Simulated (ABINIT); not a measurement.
# LiH (Fm-3m): Bethe-Salpeter spectra with ABINIT

Aim: follow the lowest exciton of LiH (Fm-3m) as the mesh is refined.

Program: ABINIT 10.8.3. Level of theory: PBE and many-body steps on it, plane waves. Results are calculated unless marked as measured.

The database entry behind the starting cell differs from later determinations by our own check (the deuteride, about 0.2 % short), so it need not match the best structure at ambient conditions.

## 1. Starting point

Symmetry: Fm-3m, No. 225, cubic system. Conventional cell: a = 4.074 Å, b = 4.074 Å, c = 4.074 Å, α = 90.00°, β = 90.00°, γ = 90.00°. Nearest to Li lie 6 H at 2.04 Å. H has 6 Li at 2.04 Å nearest. Farther neighbours are not listed.

As a file:

```cif
data_structure
_symmetry_space_group_name_H-M 'P 1'
_symmetry_Int_Tables_number 1
_cell_length_a 2.8804
_cell_length_b 2.8804
_cell_length_c 2.8804
_cell_angle_alpha 60.000
_cell_angle_beta 60.000
_cell_angle_gamma 60.000
_cell_volume 16.90
loop_
_atom_site_label
_atom_site_type_symbol
_atom_site_fract_x
_atom_site_fract_y
_atom_site_fract_z
_atom_site_occupancy
Li1 Li 0.00000 0.00000 0.00000 1
H2 H 0.50000 0.50000 0.50000 1
```

The cell and positions come from the Crystallography Open Database and are kept as given unless a step says otherwise.

## 2. Empty states on the mesh, 6×6×6 mesh, 48 bands

This step: ABINIT 10.8.3; DFT, PBE, plane waves, norm-conserving pseudopotentials.

The sums over transitions need many empty states on a uniform mesh; this step solves for them.

File run.abi:

```
acell 3*1.0 Angstrom
rprim 
  0.000000000000 2.036750000000 2.036750000000
  2.036750000000 -0.000000000000 2.036750000000
  2.036750000000 2.036750000000 -0.000000000000
ntypat 2
znucl 3 1
natom 2
typat 1 2
xred 
  0.000000000000 0.000000000000 0.000000000000
  0.500000000000 0.500000000000 0.500000000000
pp_dirpath "pseudos"
pseudos "Li.upf, H.upf"
ecut 33
ngkpt 6 6 6
nshiftk 1
shiftk 0 0 0
kptopt 1
chksymbreak 0
irdden 1
istwfk *1
nband 48
prtvol 0
optdriver 6
gwr_task "HDIAGO"
paral_kgb 0
occopt 1
indata_prefix "in"
outdata_prefix "out"
tmpdata_prefix "tmp"
```

Started as:

```
OMP_NUM_THREADS=1 mpirun -n 8 abinit run.abi > log
```

Numbers of over 12 decimals in the logs are rounded to 6 here.

Log:

```text
.Version 10.8.3 of ABINIT. v10.8.2 released Aug 2026.

 Symmetries : space group Fm -3 m (#225); Bravais cF (face-center cubic)
[... echo of the input left out ...]
== DATASET  1 ==================================================================
-   mpi_nproc: 8, omp_nthreads: 1 (-1 if OMP is not activated)

--- !DatasetInfo
iteration_state: {dtset: 1, }
dimensions: {natom: 2, nkpt: 16, mband: 48, nsppol: 1, nspinor: 1, nspden: 1, mpw: 1056, }
cutoff_energies: {ecut:  33.0, pawecutdg:  -1.0, }
[...]
Direct band gap semiconductor
 Fundamental gap:     3.022 (eV)
   VBM:    -0.348 (eV) at k: [ 5.0000E-01,  5.0000E-01,  0.0000E+00]
   CBM:     2.674 (eV) at k: [ 5.0000E-01,  5.0000E-01,  0.0000E+00]
 Direct gap:         3.022 (eV) at k: [ 5.0000E-01,  5.0000E-01,  0.0000E+00]

== END DATASET(S) ==============================================================
================================================================================

 -outvars: echo values of variables after computation  --------
           etotal      0.0000000000E+00
            nband          48
             nkpt          16
          spgroup         225
 [... the other variables as echoed above ...]

 Calculation completed.
```

The job ended after 3.5 s (8 MPI ranks of Arm Neoverse V2, shared host; peak memory 0.93 GiB; 27 s of CPU time).

Numbers from this step:

```yaml
gap: 3.022 eV
k_of_the_valence_top: 0.5, 0.5, 0
k_of_the_conduction_bottom: 0.5, 0.5, 0
least_direct_gap: 3.022 eV
k_points_computed: 16
lowest_point_of_the_top_converged_band_above_the_valence_top: 85.7791 eV
```

On this mesh the gap is 3.022 eV.

The density comes from a self-consistent run that is not shown.

## 3. Screening, 6×6×6 mesh, 40 bands, screening to 163.3 eV

The RPA dielectric matrix is built and inverted for each q.

This step: RPA screening on PBE, plane waves, norm-conserving pseudopotentials.

run.abi: that of step 2 with these lines changed.

```diff
@@ -20,10 +20,11 @@
 chksymbreak 0
-irdden 1
 istwfk *1
-nband 48
-prtvol 0
-optdriver 6
-gwr_task "HDIAGO"
-paral_kgb 0
 occopt 1
+irdwfk 1
+optdriver 3
+nband 40
+ecuteps 6
+inclvkb 2
+awtr 1
+symchi 1
 indata_prefix "in"
```

Log:

```text
.Version 10.8.3 of ABINIT. v10.8.2 released Aug 2026.

 Symmetries : space group Fm -3 m (#225); Bravais cF (face-center cubic)
[... echo of the input left out ...]
== DATASET  1 ==================================================================
-   mpi_nproc: 8, omp_nthreads: 1 (-1 if OMP is not activated)

--- !DatasetInfo
iteration_state: {dtset: 1, }
dimensions: {natom: 2, nkpt: 16, mband: 40, nsppol: 1, nspinor: 1, nspden: 1, mpw: 1056, }
cutoff_energies: {ecut:  33.0, pawecutdg:  -1.0, }
[...]
--------------------------------------------------------------------------------
[... chi0 elements left out ...]
 For q-point:  0.000010 0.000020 0.000030
  dielectric constant =   4.1828
  dielectric constant without local fields =   4.5868

  Average fulfillment of the sum rule on Im[epsilon] for q-point    1 :     77.49  [%]
[... wings left out ...]
  q-point number  2        q = ( 0.166667, 0.000000, 0.000000) [r.l.u.]
--------------------------------------------------------------------------------
[... chi0 elements left out ...]
  Average fulfillment of the sum rule on Im[epsilon] for q-point    2 :     90.18  [%]

 [... 14 further q-points ...]
```

Elapsed: 2.3 s, on 8 MPI ranks; peak memory 0.09 GiB; 18 s of CPU time.

This step gave:

* ε∞ with local fields, on this mesh, along the program's q direction: 4.183
* the same without local fields: 4.587
* plasma frequency: 18.07 eV
* plane waves in the screening matrix: 65

Local fields lower ε∞ by 9 %.

## 4. Self-energy, 6×6×6 mesh, 40 bands, screening to 163.3 eV

The self-energy is evaluated for the states that the input lists, and the levels follow from it, in one-shot runs by the linearised quasiparticle equation.

This step: G0W0 on PBE, plane waves, norm-conserving pseudopotentials.

run.abi: that of step 3 with these lines changed.

```diff
@@ -23,8 +23,17 @@
 irdwfk 1
-optdriver 3
+optdriver 4
 nband 40
+gwcalctyp 0
+ecutsigx 33
+symsigma 1
+nkptgw 2
+kptgw 
+  0.5000000000 0.5000000000 0.0000000000
+  0.0000000000 0.0000000000 0.0000000000
+bdgw 
+  1 5
+  1 6
 ecuteps 6
-inclvkb 2
-awtr 1
-symchi 1
+irdscr 1
+ppmodel 1
 indata_prefix "in"
```

Log:

```text
.Version 10.8.3 of ABINIT. v10.8.2 released Aug 2026.

 Symmetries : space group Fm -3 m (#225); Bravais cF (face-center cubic)
[... echo of the input left out ...]
== DATASET  1 ==================================================================
-   mpi_nproc: 8, omp_nthreads: 1 (-1 if OMP is not activated)

--- !DatasetInfo
iteration_state: {dtset: 1, }
dimensions: {natom: 2, nkpt: 16, mband: 40, nsppol: 1, nspinor: 1, nspden: 1, mpw: 1056, }
cutoff_energies: {ecut:  33.0, pawecutdg:  -1.0, }
[...]
Band     E0 <VxcDFT>   SigX SigC(E0)      Z dSigC/dE  Sig(E)    E-E0       E
[...]
5  17.057  -8.963  -2.437  -5.364   0.701  -0.427  -8.149   0.814  17.871
        6  17.057  -8.963  -2.437  -5.364   0.701  -0.427  -8.149   0.814  17.871

== END DATASET(S) ==============================================================
================================================================================

 -outvars: echo values of variables after computation  --------
           etotal      0.0000000000E+00
            nband          40
             nkpt          16
          spgroup         225
 [... the other variables as echoed above ...]

 Calculation completed.
```

Elapsed: 1.7 s, on 8 MPI ranks; peak memory 0.11 GiB; 13 s of CPU time.

Numbers from this step:

```yaml
g0w0_gap_on_the_points_computed: 4.852 eV
starting_gap_on_the_mesh: 3.022 eV
k_of_the_valence_top: 0.5, 0.5, 0
k_of_the_conduction_bottom: 0.5, 0.5, 0
least_direct_g0w0_gap_on_the_computed_points: 4.852 eV
```

The gap on the mesh goes from 3.02 eV to 4.85 eV, a correction of +1.83 eV.

The gap opens by 1.830 eV; the next steps shift the empty bands rigidly by 1.830 eV.

## 5. Dielectric constant by perturbation theory

The response to a uniform field gives ε∞, a yardstick for the screening that GW builds on its mesh.

This step: DFT, PBE, linear response to an electric field, plane waves, norm-conserving pseudopotentials.

File run.abi:

```
acell 3*1.0 Angstrom
rprim 
  0.000000000000 2.036750000000 2.036750000000
  2.036750000000 -0.000000000000 2.036750000000
  2.036750000000 2.036750000000 -0.000000000000
ntypat 2
znucl 3 1
natom 2
typat 1 2
xred 
  0.000000000000 0.000000000000 0.000000000000
  0.500000000000 0.500000000000 0.500000000000
pp_dirpath "pseudos"
pseudos "Li.upf, H.upf"
ecut 33
ngkpt 10 10 10
nshiftk 1
shiftk 0.5 0.5 0.5
chksymbreak 0
ndtset 3
nband 2
occopt 1
istwfk *1
nstep 60
tolwfr1 1e-18
iscf2 -3
rfelfd2 2
kptopt2 2
getwfk2 1
tolwfr2 1e-18
rfelfd3 3
kptopt3 2
getwfk3 1
getddk3 2
tolvrs3 1e-08
rfdir 1 1 1
nqpt2 1
nqpt3 1
qpt 0 0 0
prtwf3 0
prtden 0
optforces1 0
optstress1 0
kptopt1 1
indata_prefix "in"
outdata_prefix "out"
tmpdata_prefix "tmp"
```

Log:

```text
.Version 10.8.3 of ABINIT. v10.8.2 released Aug 2026.

 DATASET    1 : space group Fm -3 m (#225); Bravais cF (face-center cubic)
[... echo of the input left out ...]
== DATASET  1 ==================================================================
-   mpi_nproc: 8, omp_nthreads: 1 (-1 if OMP is not activated)

--- !DatasetInfo
iteration_state: {dtset: 1, }
dimensions: {natom: 2, nkpt: 110, mband: 2, nsppol: 1, nspinor: 1, nspden: 1, mpw: 1042, }
cutoff_energies: {ecut:  33.0, pawecutdg:  -1.0, }
[...]
(from electric field response)
   if specified in the inputs, charge neutrality has been imposed
     j1       j2             matrix element
  dir pert dir pert     real part    imaginary part

[...]
2    2   3    4         0.0000000000         0.0000000000
   3    2   3    4        -1.0256022653         0.0000000000

== END DATASET(S) ==============================================================
================================================================================

 -outvars: echo values of variables after computation  --------
          spgroup         225
 [... the other variables as echoed above ...]

 Calculation completed.
```

Elapsed: 11 s, on 8 MPI ranks; peak memory 0.57 GiB.

The field response gives a mean ε∞ of 4.28, which the model screening below takes as its input.

## 6. Excitons

Optical absorption needs the electron-hole interaction, solved here in a basis of vertical transitions on the mesh.

This step: Bethe-Salpeter equation on PBE with a scissors shift, plane waves, norm-conserving pseudopotentials.

File run.abi:

```
acell 3*1.0 Angstrom
rprim 
  0.000000000000 2.036750000000 2.036750000000
  2.036750000000 -0.000000000000 2.036750000000
  2.036750000000 2.036750000000 -0.000000000000
ntypat 2
znucl 3 1
natom 2
typat 1 2
xred 
  0.000000000000 0.000000000000 0.000000000000
  0.500000000000 0.500000000000 0.500000000000
pp_dirpath "pseudos"
pseudos "Li.upf, H.upf"
ecut 33
ngkpt 6 6 6
nshiftk 1
shiftk 0 0 0
kptopt 1
chksymbreak 0
istwfk *1
occopt 1
irdwfk 1
optdriver 99
bs_calctype 1
mbpt_sciss 1.830 eV
bs_loband 1
nband 4
bs_exchange_term 1
bs_coulomb_term 11
bs_coupling 0
bs_algorithm 1
bs_freq_mesh 0 8 0.05 eV
zcut 0.1 eV
ecuteps 3
ecutwfn 16.5
inclvkb 2
irdscr 1
indata_prefix "in"
outdata_prefix "out"
tmpdata_prefix "tmp"
```

Log:

```text
.Version 10.8.3 of ABINIT. v10.8.2 released Aug 2026.

 Symmetries : space group Fm -3 m (#225); Bravais cF (face-center cubic)
[... echo of the input left out ...]
== DATASET  1 ==================================================================
-   mpi_nproc: 8, omp_nthreads: 1 (-1 if OMP is not activated)

--- !DatasetInfo
iteration_state: {dtset: 1, }
dimensions: {natom: 2, nkpt: 16, mband: 4, nsppol: 1, nspinor: 1, nspden: 1, mpw: 375, }
cutoff_energies: {ecut:  16.5, pawecutdg:  -1.0, }
electrons: {nelect:   4.00000000E+00, charge:   0.00000000E+00, occopt:   1.00000000E+00, tsmear:   1.00000000E-02, }

 Exciton: Calculation of dielectric properties by solving the Bethe-Salpeter equation
 in frequency domain and reciprocal space on a transitions basis set.
 Based on a program developed by L. Reining, V. Olevano, F. Sottile,
 S. Albrecht, and G. Onida. Incorporated in ABINIT by M. Giantomassi.

.Using double precision arithmetic ; gwpc =  8

[... cell and pseudopotentials left out ...]
--------------------------------------------------------------------------------

 ==== K-mesh for the wavefunctions ====
 Number of points in the irreducible wedge :    16
[... list of points left out ...]
 Together with 48 symmetry operations and time-reversal symmetry
 yields   216 points in the full Brillouin Zone.

 ==== Q-mesh for the screening function ====
 Number of points in the irreducible wedge :    16
[... list of points left out ...]
 Together with 48 symmetry operations and time-reversal symmetry
 yields   216 points in the full Brillouin Zone.

 vcoul_init : cutoff-mode = AUXILIARY_FUNCTION
 q-points for optical limit:   1
     1)      0.000010    0.000020    0.000030
 setmesh: FFT mesh size selected  =    15x   15x   15
          total number of points  =         3375

 ==== Fundamental parameters for the solution of the Bethe-Salpeter equation: ====
 Algorithm: Direct diagonalization.
 Dimension of the v, W matrices,  npweps  = 27
 Cutoff for the wavefunctions,    npwwfn  = 339
 Number of k-points in the IBZ,   nkibz   = 16
 Highest empty band included,     nband   = 4
 === Spin UP ===
 Number of resonant transitions          864
 Lowest occupied state                   1
 Highest occupied state                  2
 Lowest unoccupied state                 3
 Highest unoccupied state                4
 Minimum frequency [eV]           Emin    =   0.00
 Maximum frequency [eV]           Emax    =   8.00
 Frequency step [eV]              dE      =   0.05
 Lorentzian broadening [eV]       eta     =   0.10
 RPA L0 with KS energies and KS wavefunctions
 Scissors operator energy [eV] =          1.83
 Local fields effects (v term) included
 Excitonic effects (W term) included
 Full W_GG' included
 W is read from an external SCR file
 Resonant-only calculation (Hermitian case)

 Calculating epsilon_Macro(q-->0,w), along the following directions:
 q = (  0.707337  0.000000  0.000000) [r.l.u.]
 q = (  0.000000  0.707337  0.000000) [r.l.u.]
 q = (  0.000000  0.000000  0.707337) [r.l.u.]
 q = ( -0.000000  0.612571  0.612571) [r.l.u.]
 q = (  0.612571  0.000000  0.612571) [r.l.u.]
 q = (  0.612571  0.612571  0.000000) [r.l.u.]
 Number of electrons calculated from density =    3.9945; Expected =    4.0000
 average of density, n =  0.035029
 r_s =    1.8960
 omega_plasma =   18.0538 [eV]

. Writing resonant excitonic Hamiltonian on file out_BSR; file size=   0.01 [Gb].
 Direct diagonalization of the resonant excitonic Hamiltonian, Matrix size= 864
. Using LAPACK sequential version.
 Excitonic eigenvalues in eV up to n=   32
   4.20670   4.20768   4.22035   5.31972   5.32165   5.33285   5.35593   5.35967
   5.36681   5.36826   5.37118   5.37190   5.38557   5.38733   5.39149   6.70737
   6.72634   6.77581   6.87470   6.87844   6.88810   6.88872   6.89310   6.89497
   6.89712   6.89814   6.89850   6.90196   6.90576   6.91046   6.91282   6.91316

 First excitonic eigenvalue=    4.21 [eV]
 Last  excitonic eigenvalue=   62.90 [eV]

 GW  direct gap       4.85  0.00 [eV]
 EXC direct gap       4.21  0.00 [eV]
 EXC binding energy   0.65  0.00 [eV]

 Excitonic eigenvalues up to the GW energy gap [eV]
  1 (  4.21  0.00)
  2 (  4.21  0.00)
  3 (  4.22  0.00)

 Macroscopic dielectric function:
 omega [eV] <KS_RPA_nlf>  <GW_RPA_nlf>  <BSE>
   0.0000   4.4438   0.0000   3.5488   0.0000   3.8857   0.0000
   0.0500   4.4442   0.0016   3.5489   0.0005   3.8859   0.0008
   0.1000   4.4454   0.0031   3.5493   0.0011   3.8865   0.0016
   0.1500   4.4473   0.0047   3.5500   0.0016   3.8875   0.0024
   0.2000   4.4500   0.0063   3.5509   0.0021   3.8889   0.0031
   0.2500   4.4536   0.0079   3.5521   0.0026   3.8907   0.0039
   0.3000   4.4579   0.0095   3.5535   0.0032   3.8928   0.0047
   0.3500   4.4630   0.0111   3.5552   0.0037   3.8954   0.0055
   0.4000   4.4689   0.0128   3.5572   0.0042   3.8984   0.0063
   0.4500   4.4757   0.0144   3.5595   0.0048   3.9017   0.0072

 Writing KS-RPA macroscopic dielectric function without local fields to file: out_RPA_NLF_MDF
 Writing GW-RPA macroscopic dielectric function without local fields to file: out_GW_NLF_MDF
 Writing EXC Macroscopic dielectric function to file: out_EXC_MDF

== END DATASET(S) ==============================================================
================================================================================

 -outvars: echo values of variables after computation  --------
           etotal      0.0000000000E+00
            nband           4
             nkpt          16
          spgroup         225
 [... the other variables as echoed above ...]

 Calculation completed.
```

The job ended after 4.8 s (8 MPI ranks; peak memory 0.45 GiB).

Numbers from this step:

- direct gap of the transition levels: 4.852 eV
- transitions in the window: 864
- first strong exciton (over a fiftieth of the strongest listed): 4.207 eV
- lowest state: 4.207 eV
- binding of the lowest state below the direct gap: 0.6453 eV
- Coulomb term of one mesh cell: 0.6350 eV

The binding is 1.0 times the screened Coulomb term of one mesh cell (0.63 eV), so it is not shown settled.

The lowest state lies at 4.207 eV, 0.645 eV under the direct gap.

Lines within 3 meV are set at the lowest of them, and the highest group, which the list may cut short, is left out. Lines of the exciton spectrum (strongest = 100):

| position (eV) | lines merged | oscillator strength, relative |
| --- | --- | --- |
| 4.207 | 2 | 69 |
| 4.220 | 1 | 24 |
| 5.320 | 2 | 36 |
| 5.333 | 1 | 12 |
| 5.356 | 1 | 0.7 |
| 5.360 | 1 | 1.9 |
| 5.367 | 4 | 100 |
| 5.386 | 2 | 0.0 |
| 5.391 | 1 | 0.0 |

The ε₂ has structure finer than the step of the table below, so its rows give means over 0.2 eV, whole bins alone (the curve runs from 0 to 7.95 eV). Peaks (eV: height): BSE 4.20: 10.5, 5.35: 16.3, 6.75: 8.62, 7.35: 15.1; no electron-hole interaction 4.85: 9.17, 6.00: 17.0, 7.55: 10.5; Kohn-Sham, no shift 3.00: 8.75, 4.15: 16.7, 5.70: 10.7, 6.15: 17.8, 7.30: 13.4.

Mean over the three Cartesian directions of q; broadening 0.1 eV; transition window only. Limits: finite bands, cutoff and mesh; exciton not shown settled in the k mesh. Table of ε₂ by photon energy; means over each step:

| photon energy (eV) | BSE | no electron-hole interaction | Kohn-Sham, no shift |
| --- | --- | --- | --- |
| 0.2 | 0.00315 | 0.00211 | 0.0063 |
| 0.4 | 0.00634 | 0.00424 | 0.0128 |
| 0.6 | 0.00965 | 0.00643 | 0.0197 |
| 0.8 | 0.0131 | 0.0087 | 0.0274 |
| 1.0 | 0.0169 | 0.0111 | 0.0363 |
| 1.2 | 0.0210 | 0.0136 | 0.0468 |
| 1.4 | 0.0255 | 0.0164 | 0.0599 |
| 1.6 | 0.0307 | 0.0194 | 0.0770 |
| 1.8 | 0.0367 | 0.0228 | 0.101 |
| 2.0 | 0.0437 | 0.0266 | 0.136 |
| 2.2 | 0.0523 | 0.0309 | 0.195 |
| 2.4 | 0.0630 | 0.0360 | 0.309 |
| 2.6 | 0.0767 | 0.0420 | 0.602 |
| 2.8 | 0.0953 | 0.0492 | 1.89 |
| 3.0 | 0.122 | 0.0582 | 7.03 |
| 3.2 | 0.162 | 0.0698 | 2.81 |
| 3.4 | 0.231 | 0.0852 | 0.974 |
| 3.6 | 0.368 | 0.107 | 0.865 |
| 3.8 | 0.731 | 0.139 | 1.50 |
| 4.0 | 2.41 | 0.192 | 5.67 |
| 4.2 | 8.28 | 0.294 | 12.7 |
| 4.4 | 2.97 | 0.542 | 3.15 |
| 4.6 | 1.06 | 1.52 | 1.12 |
| 4.8 | 0.933 | 6.54 | 0.720 |
| 5.0 | 1.62 | 3.61 | 0.670 |
| 5.2 | 6.27 | 1.07 | 0.860 |
| 5.4 | 12.3 | 0.847 | 1.65 |
| 5.6 | 3.06 | 1.33 | 6.14 |
| 5.8 | 1.15 | 4.39 | 7.85 |
| 6.0 | 0.798 | 13.2 | 12.0 |
| 6.2 | 0.836 | 3.98 | 12.7 |
| 6.4 | 1.34 | 1.26 | 3.14 |
| 6.6 | 4.22 | 0.753 | 1.54 |
| 6.8 | 8.30 | 0.667 | 1.66 |
| 7.0 | 7.21 | 0.815 | 4.51 |
| 7.2 | 11.9 | 1.45 | 9.75 |
| 7.4 | 11.4 | 5.00 | 7.20 |
| 7.6 | 3.14 | 8.35 | 2.02 |
| 7.8 | 1.65 | 10.5 | 2.04 |

(Continued in part 2 of 3.)

[Paths, hosts, dates, memory and timing lines, banners, echoed tables and standing remarks are left out of the program output.]

[Logs are printed without paths, hosts, clocks, repeated set-up lines and the standing remarks that a program may print on its own settings, such as how far it seeks lower states.]

[Runs of the session that timed out or met a known fault of the program may be left out.]

[Hosts, paths, dates, database ids (printed as entryN), source tags and the programs' standing remarks are cut or masked in the printed files.]

[G0W0 gaps are taken among the corrected bands and points alone; a level outside them can change the order at an edge.]

[Where the unnamed code stands beside ABINIT at settings called matched, ABINIT's density can come from a denser mesh and the files from another edition; pairs whose starting gaps differed by over 0.03 eV were left out, so agreement reads better than it is.]
